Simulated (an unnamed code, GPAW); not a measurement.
# Energy-loss spectra of Li3SI (model structure) at finite momentum

What would EELS show for Li3SI (model structure) at finite q? The cell was made here by substitution or stacking, whether or not such a phase is known. It was built so: All Br replaced by I and O replaced by S in the Pm-3m structure of Li3BrO. The cell is first relaxed with the unnamed code.

Calculated with GPAW 26.7.0; DFT, LDA, plane-wave PAW (GPAW data sets), scalar-relativistic, RPA, finite momentum transfer.

### Step 1. The structure

It takes space group Pm-3m (No. 221, cubic). The conventional cell has a = 4.427 Å, b = 4.427 Å, c = 4.427 Å, α = 90.00°, β = 90.00°, γ = 90.00°. Nearest to I lie 12 Li at 3.13 Å. Nearest to S lie 6 Li at 2.21 Å. Li has 2 S at 2.21 Å and 4 I at 3.13 Å and 8 Li at 3.13 Å nearest. All Br replaced by I and O replaced by S in the Pm-3m structure of Li3BrO. Farther neighbours and most contacts between anions are not listed.

### Step 2. Relaxation

Spectra hang on bond lengths, so the cell is first brought to its minimum.

This step: DFT, LDA, plane-wave PAW, default files, scalar-relativistic, relaxation (unnamed code).

File input.yaml:

```yaml
crystal:
  lattice:
    - [4.42744421, 0.0, 0.0]
    - [0.0, 4.42744421, 0.0]
    - [0.0, 0.0, 4.42744421]
  atoms:
    - { symbol: I, position: [0.5, 0.5, 0.5] }
    - { symbol: S, position: [0.0, 0.0, 0.0] }
    - { symbol: Li, position: [0.0, 0.0, 0.5] }
    - { symbol: Li, position: [0.0, 0.5, 0.0] }
    - { symbol: Li, position: [0.5, 0.0, 0.0] }
kpoints:
  mp_grid: { grid: [5, 5, 5] }
scf:
  occupations: { method: fermi_dirac, width: 0.05 }
hamiltonian:
  xc: lda
output:
  forces: true
  stress: true
relax:
  f_tol: 0.02
  max_steps: 50
  cell: {}
```

Launch:

```bash
$ dft run input.yaml --threads 1 --pin off --max-ram 4096MiB --backend cpu --events-out ev --progress --plain --runs-dir out
```

Numbers of over 12 decimals in the logs are rounded to 6 here.

What it wrote:

```text
Engine: dft, x86_64-unknown-linux-gnu
Pseudopotentials: kind: paw
Pseudopotential: I, paw, valence charge 17, recommended cutoff 420 eV (normal), I.paw
Pseudopotential: S, paw, valence charge 6, recommended cutoff 420 eV (normal), S.paw
Pseudopotential: Li, paw, valence charge 3, recommended cutoff 420 eV (normal), Li.paw
Functional definition: SPW92
  exchange = slater_x
  correlation = pw_c
[...]
F+E_penalty+E_count = -8836.67589552 eV   max|allowed force component| = 3.334e-30 eV/Å   (the final SCF, on the basis selected at the relaxed cell)
  cell:  # Å, volume = 97.9078 Å³
    - [4.608989, 0, 0]
    - [0, 4.608989, 0]
    - [0, 0, 4.608989]
  atoms:
    - { symbol: I, position: [0.5, 0.5, 0.5] }
    - { symbol: S, position: [0, 0, 0] }
    - { symbol: Li, position: [0, 0, 0.5] }
    - { symbol: Li, position: [0, 0.5, 0] }
    - { symbol: Li, position: [0.5, 0, 0] }
[key lines of the parts left out:]
SCF converged after 5 iterations
Free energy (F): -8836.675896 eV
Fermi energy:    5.277565 eV
P = ⅓ Tr σ = 0.0147 GPa (0.147 kbar)
```

Wall time 5.5 s (1 thread of Intel Xeon Platinum 8488C (Sapphire Rapids), shared host); peak memory 0.4 GiB.

Relaxation path:

```
step  energy less that of the first step (eV)  largest force component (eV/Å)  pressure (GPa)  volume (Å³)
   1                                   0.0000                          0.0000            4.97        86.79
   2                                  -0.1303                          0.0000            1.78        93.17
   3                                  -0.1548                          0.0000            0.27        97.16
   4                                  -0.1554                          0.0000            0.02        97.91
  5*                                  -0.1564                          0.0000            0.01        97.91
```

Relaxation steps marked * repeat the geometry before them on a plane-wave basis chosen anew for their cell, so energy and pressure can jump there.

Forces are held to the 48 operations that the run works with; a distortion that breaks them can't arise in this run.

```
conventional cell, symmetrised  before  after   change
                         a (Å)   4.427  4.609   +4.1 %
                         b (Å)   4.427  4.609   +4.1 %
                         c (Å)   4.427  4.609   +4.1 %
              volume (Å³/atom)   17.36  19.58  +12.8 %
```

The relaxed structure:

```xyz
5
Lattice="4.6090 0.0000 0.0000 0.0000 4.6090 0.0000 0.0000 0.0000 4.6090" Properties=species:S:1:pos:R:3 pbc="T T T"
I     2.3045    2.3045    2.3045
S     0.0000    0.0000    0.0000
Li    0.0000    0.0000    2.3045
Li    0.0000    2.3045    0.0000
Li    2.3045    0.0000    0.0000
```

The relaxation ends with a pressure of 0.01 GPa.

### Step 3. Ground state

The self-consistent density comes first; it also tells whether there is a gap, which decides the occupations and the need for a Drude term.

This step: DFT, LDA, plane-wave PAW (GPAW data sets), scalar-relativistic, ground state (GPAW 26.7.0).

File gs.py:

```python
from ase import Atoms
from ase.dft.bandgap import bandgap
from gpaw import GPAW, PW, FermiDirac

atoms = Atoms(['I', 'S', 'Li', 'Li', 'Li'],
              cell=[[4.608989248900, 0.000000000000, 0.000000000000],
                    [0.000000000000, 4.608989248900, 0.000000000000],
                    [0.000000000000, 0.000000000000, 4.608989248900]],
              scaled_positions=[[0.500000000000, 0.500000000000, 0.500000000000],
                                [0.000000000000, 1.000000000000, 0.000000000000],
                                [1.000000000000, 1.000000000000, 0.500000000000],
                                [1.000000000000, 0.500000000000, 0.000000000000],
                                [0.500000000000, 0.000000000000, 0.000000000000]],
              pbc=[True, True, True])
atoms.calc = GPAW(mode=PW(500), xc='LDA', kpts={'size': (5, 5, 5), 'gamma': True},
                  occupations=FermiDirac(0.05), maxiter=150, txt='gs.txt')
print('energy (eV)', atoms.get_potential_energy())
print('Fermi level (eV)', atoms.calc.get_fermi_level())
print('valence electrons', atoms.calc.get_number_of_electrons())
print('gap (eV)', bandgap(atoms.calc, output=None)[0])
print('direct gap (eV)', bandgap(atoms.calc, direct=True, output=None)[0])
atoms.calc.write('gs.gpw')
```

Launch:

```bash
$ OMP_NUM_THREADS=1 python gs.py
```

What it wrote:

```text
__  _  _
 | _ |_)|_||  |
 |__||  | ||/\| - 26.7.0

Versions:
  Python: 3.12.14
  ASE:    3.29.0
  Numpy:  2.5.5
  Scipy:  1.18.1
  Libxc:  7.0.0

Input parameters:
  mode=PW(ecut=500.0),
  kpts=MonkhorstPack(size=(5, 5, 5), gamma=True),
  maxiter=150,
  occupations=Occupations(name='fermi-dirac', width=0.05, fixmagmom=False),
  xc=XC(name='LDA')

Diagonalizing LCAO Hamiltonian
Converting LCAO to pw mode
[...]
|          1 |        -8.364 |     2.000 |
|          2 |        -0.483 |     2.000 |
[...]
|         12 |        11.899 |     0.000 |
|         13 |        11.899 |     0.000 |

Gap: 3.539 eV
Transition (v -> c):
  (s=0, k=7, n=7, [0.40, 0.40, 0.00]) -> (s=0, k=7, n=8, [0.40, 0.40, 0.00])
No difference between direct/indirect transitions

--- standard output ---
energy (eV) -19.081159
Fermi level (eV) 3.862946
valence electrons 16.0
gap (eV) 3.538729
direct gap (eV) 3.538729
[key lines of the parts left out:]
Converged in 8 steps
Free energy:     -19.081159
dipole moment: (-20.038691, -20.038691, -20.038691)  # |e|*Ang
```

This step gave:

- energy: -19.08 eV
- Fermi energy: 3.863 eV
- gap on the k-mesh: 3.539 eV
- direct gap on the mesh: 3.539 eV
- electrons: 16

There is a gap, 3.54 eV on this mesh (points off the mesh can give less).

### Step 4. Bands for the response

At the fixed density, many empty bands are solved on the mesh of the response, since the spectrum sums over them.

This step: DFT, LDA, plane-wave PAW (GPAW data sets), scalar-relativistic, bands at fixed density (GPAW 26.7.0).

File nscf.py:

```python
from ase.dft.bandgap import bandgap
from gpaw import GPAW, FermiDirac

calc = GPAW('gs.gpw').fixed_density(kpts={'size': (6, 6, 6), 'gamma': True}, nbands=47, convergence={'bands': 41},
                                    occupations=FermiDirac(0.001), txt='nscf.txt')
print('gap (eV)', bandgap(calc, output=None)[0])
print('direct gap (eV)', bandgap(calc, direct=True, output=None)[0])
print('top band over the Fermi level (eV)', min(calc.get_eigenvalues(kpt=k)[40] for k in range(len(calc.get_ibz_k_points()))) - calc.get_fermi_level())
calc.write('full.gpw', mode='all')
```

Launch:

```bash
$ OMP_NUM_THREADS=1 python nscf.py
```

What it wrote:

```text
Diagonalizing LCAO Hamiltonian
Converting LCAO to pw mode
convergence criteria:
- Maximum integral of absolute [eigenst]ate change: 4e-08 eV^2 / valence electron
maximum number of iterations: 150

SCF iterations
|iter     |      energy | eigst |  dens |
|iter:   1||             | +3.56 |       |
|iter:   2||             | +2.25 |       |
|iter:   3||             | +1.28 |       |
[...]
|iter:  11||             | -6.01 |       |
|iter:  12||             | -6.73 |       |
|iter:  13||             | -7.42c|       |
SCF steps: 13
  __  _  _
 | _ |_)|_||  |
 |__||  | ||/\| - 26.7.0

Versions:
  Python: 3.12.14
  ASE:    3.29.0
  Numpy:  2.5.5
  Scipy:  1.18.1
  Libxc:  7.0.0

Input parameters:
  mode=PW(ecut=500.0),
  convergence={'bands': 41},
  gpts=array([24, 24, 24]),
  kpts=MonkhorstPack(size=(6, 6, 6), gamma=True),
  maxiter=150,
  nbands=47,
  occupations=Occupations(name='fermi-dirac', width=0.001, fixmagmom=False),
  parallel={},
  xc=XC(name='LDA')

--- standard output ---
gap (eV) 3.222722
direct gap (eV) 3.222722
top band over the Fermi level (eV) 21.397454
```

This step gave:

```
gap on the k-mesh      : 3.223 eV
direct gap on the mesh : 3.223 eV
```

### Step 5. Loss at finite momentum

The inverse dielectric function at finite momentum is what electrons and inelastic X-rays measure.

This step: DFT, LDA, plane-wave PAW (GPAW data sets), scalar-relativistic, RPA, finite momentum transfer (GPAW 26.7.0).

File eels.py:

```python
import numpy as np
from gpaw.response.df import DielectricFunction

df = DielectricFunction('full.gpw', frequencies={'type': 'nonlinear', 'domega0': 0.03, 'omega2': 8},
                        ecut=80,
                        eta=0.05,
                        nbands=41,
                        txt='df.txt')
for i, q_c in enumerate([[0.0000000000, 0.0000000000, 0.1666666667], [0.0000000000, 0.0000000000, 0.3333333333], [0.0000000000, 0.0000000000, 0.5000000000], [0.0000000000, 0.0000000000, 0.6666666667], [0.0000000000, 0.0000000000, 1.0000000000]]):
    df.get_eels_spectrum(xc='RPA', q_c=np.array(q_c), filename=f'eels_{i}.csv')
```

Launch:

```bash
$ OMP_NUM_THREADS=1 python eels.py
```

What it wrote:

```text
Using integrator: PointIntegrator
NonLinearFrequencyDescriptor(from 0.000 to 38.041 eV, 428 points)
Nonperiodic BCs:  [False False False]
Using integrator: PointIntegrator
NonLinearFrequencyDescriptor(from 0.000 to 38.041 eV, 428 points)
Nonperiodic BCs:  [False False False]

Calculating chi0 body with:
    Ground state adapter containing:
    Number of spins: 1
    Number of kpoints: 216
    Number of irreducible kpoints: 20
    Number of completely occupied states: 8
    Number of partially occupied states: 8

    Linear response parametrization:
    q_c: [0.0, 0.0, 0.1666666667]
    Number of frequency points: 428
    Planewave cutoff: 80.0
    Number of bands: 41
    Number of planewaves: 159
    Broadening (eta): 0.05

Integrating chi0 body.

Symmetries of q_c:
    Direct symmetries (Uq -> q): 8
    Indirect symmetries (TUq -> q): 0
In total 8 allowed symmetries.

60 groups of equivalent kpoints. 72.222222% reduction.

Integral kind: spectral function
```

Read-outs, printed or worked out from the files:

| Property | Result |
| --- | --- |
| centre of weight of the strongest loss peak in the window | 16.01 eV |

The loss function −Im 1/ε(q,E) has structure finer than the step of the table below, so its rows give means over 1 eV, whole bins alone (the curve runs from 0 to 21.3 eV). Peaks (eV: height): q = 0.23 Å⁻¹ 13.6: 1.23, 15.8: 2.16, 16.9: 1.89, 18.7: 1.24; q = 0.45 Å⁻¹ 15.1: 1.93, 16.3: 1.62, 17.2: 1.53, 17.6: 1.43; q = 0.68 Å⁻¹ 17.8: 1.33, 18.3: 1.38, 19.3: 1.21, 20.4: 1.31; q = 0.91 Å⁻¹ 14.5: 1.01, 18.2: 1.27, 19.4: 1.13, 20.6: 1.21.

The momentum lies along (0.00, 0.00, 1.00); shown as far as the bands summed reach, 21 eV; sum at mesh points, not converged in k. Loss function −Im 1/ε(q,E) against energy loss; means over each step:

```
energy loss (eV)  q = 0.23 Å⁻¹  q = 0.45 Å⁻¹  q = 0.68 Å⁻¹  q = 0.91 Å⁻¹
               1        5.0e-4        4.6e-4        4.0e-4        3.5e-4
               2       0.00114       0.00101        8.8e-4        7.6e-4
               3       0.00488       0.00202       0.00159       0.00138
               4        0.0237        0.0191       0.00878       0.00725
               5        0.0693        0.0618        0.0536        0.0337
               6         0.151         0.110        0.0741        0.0723
               7         0.208         0.191         0.174         0.144
               8         0.306         0.285         0.253         0.212
               9         0.419         0.380         0.401         0.404
              10         0.442         0.510         0.480         0.479
              11         0.596         0.616         0.683         0.592
              12         0.710         0.708         0.662         0.688
              13         0.931         0.862         0.758         0.593
              14         0.985         0.936         0.913         0.782
              15          1.63          1.43         0.992         0.735
              16          1.74          1.34         0.978         0.648
              17          1.54          1.32         0.968         0.727
              18          1.13          1.18          1.23          1.06
              19          1.03          1.02          1.00         0.929
              20         0.974          1.11          1.07         0.942
```

### Step 6. Outcome

```json
{
 "centre of weight of the strongest loss peak in the window (loss at finite momentum, q = 0.23 per Å)": "16.0 eV"
}
```

In words: At q = 0.23 Å⁻¹ the loss function has distinct maxima near 13.6 eV, 15.8 eV, 16.8 eV and 18.8 eV. Heights and fine structure depend on the k-mesh and the broadening typed. Spin-orbit coupling is left out although heavy atoms are present. The window ends at 21 eV, and stronger loss can lie above it. Excitons are missing, and the LDA gap shifts the onset of loss.

[Machine, clock and banner lines and Python warnings are left out of the logs.]

[Logs are printed without paths, hosts, clocks, repeated set-up lines and the standing remarks that a program may print on its own settings, such as how far it seeks lower states.]

[Hosts, paths, dates, database ids (printed as entryN), source tags and the programs' standing remarks are cut or masked in the printed files.]
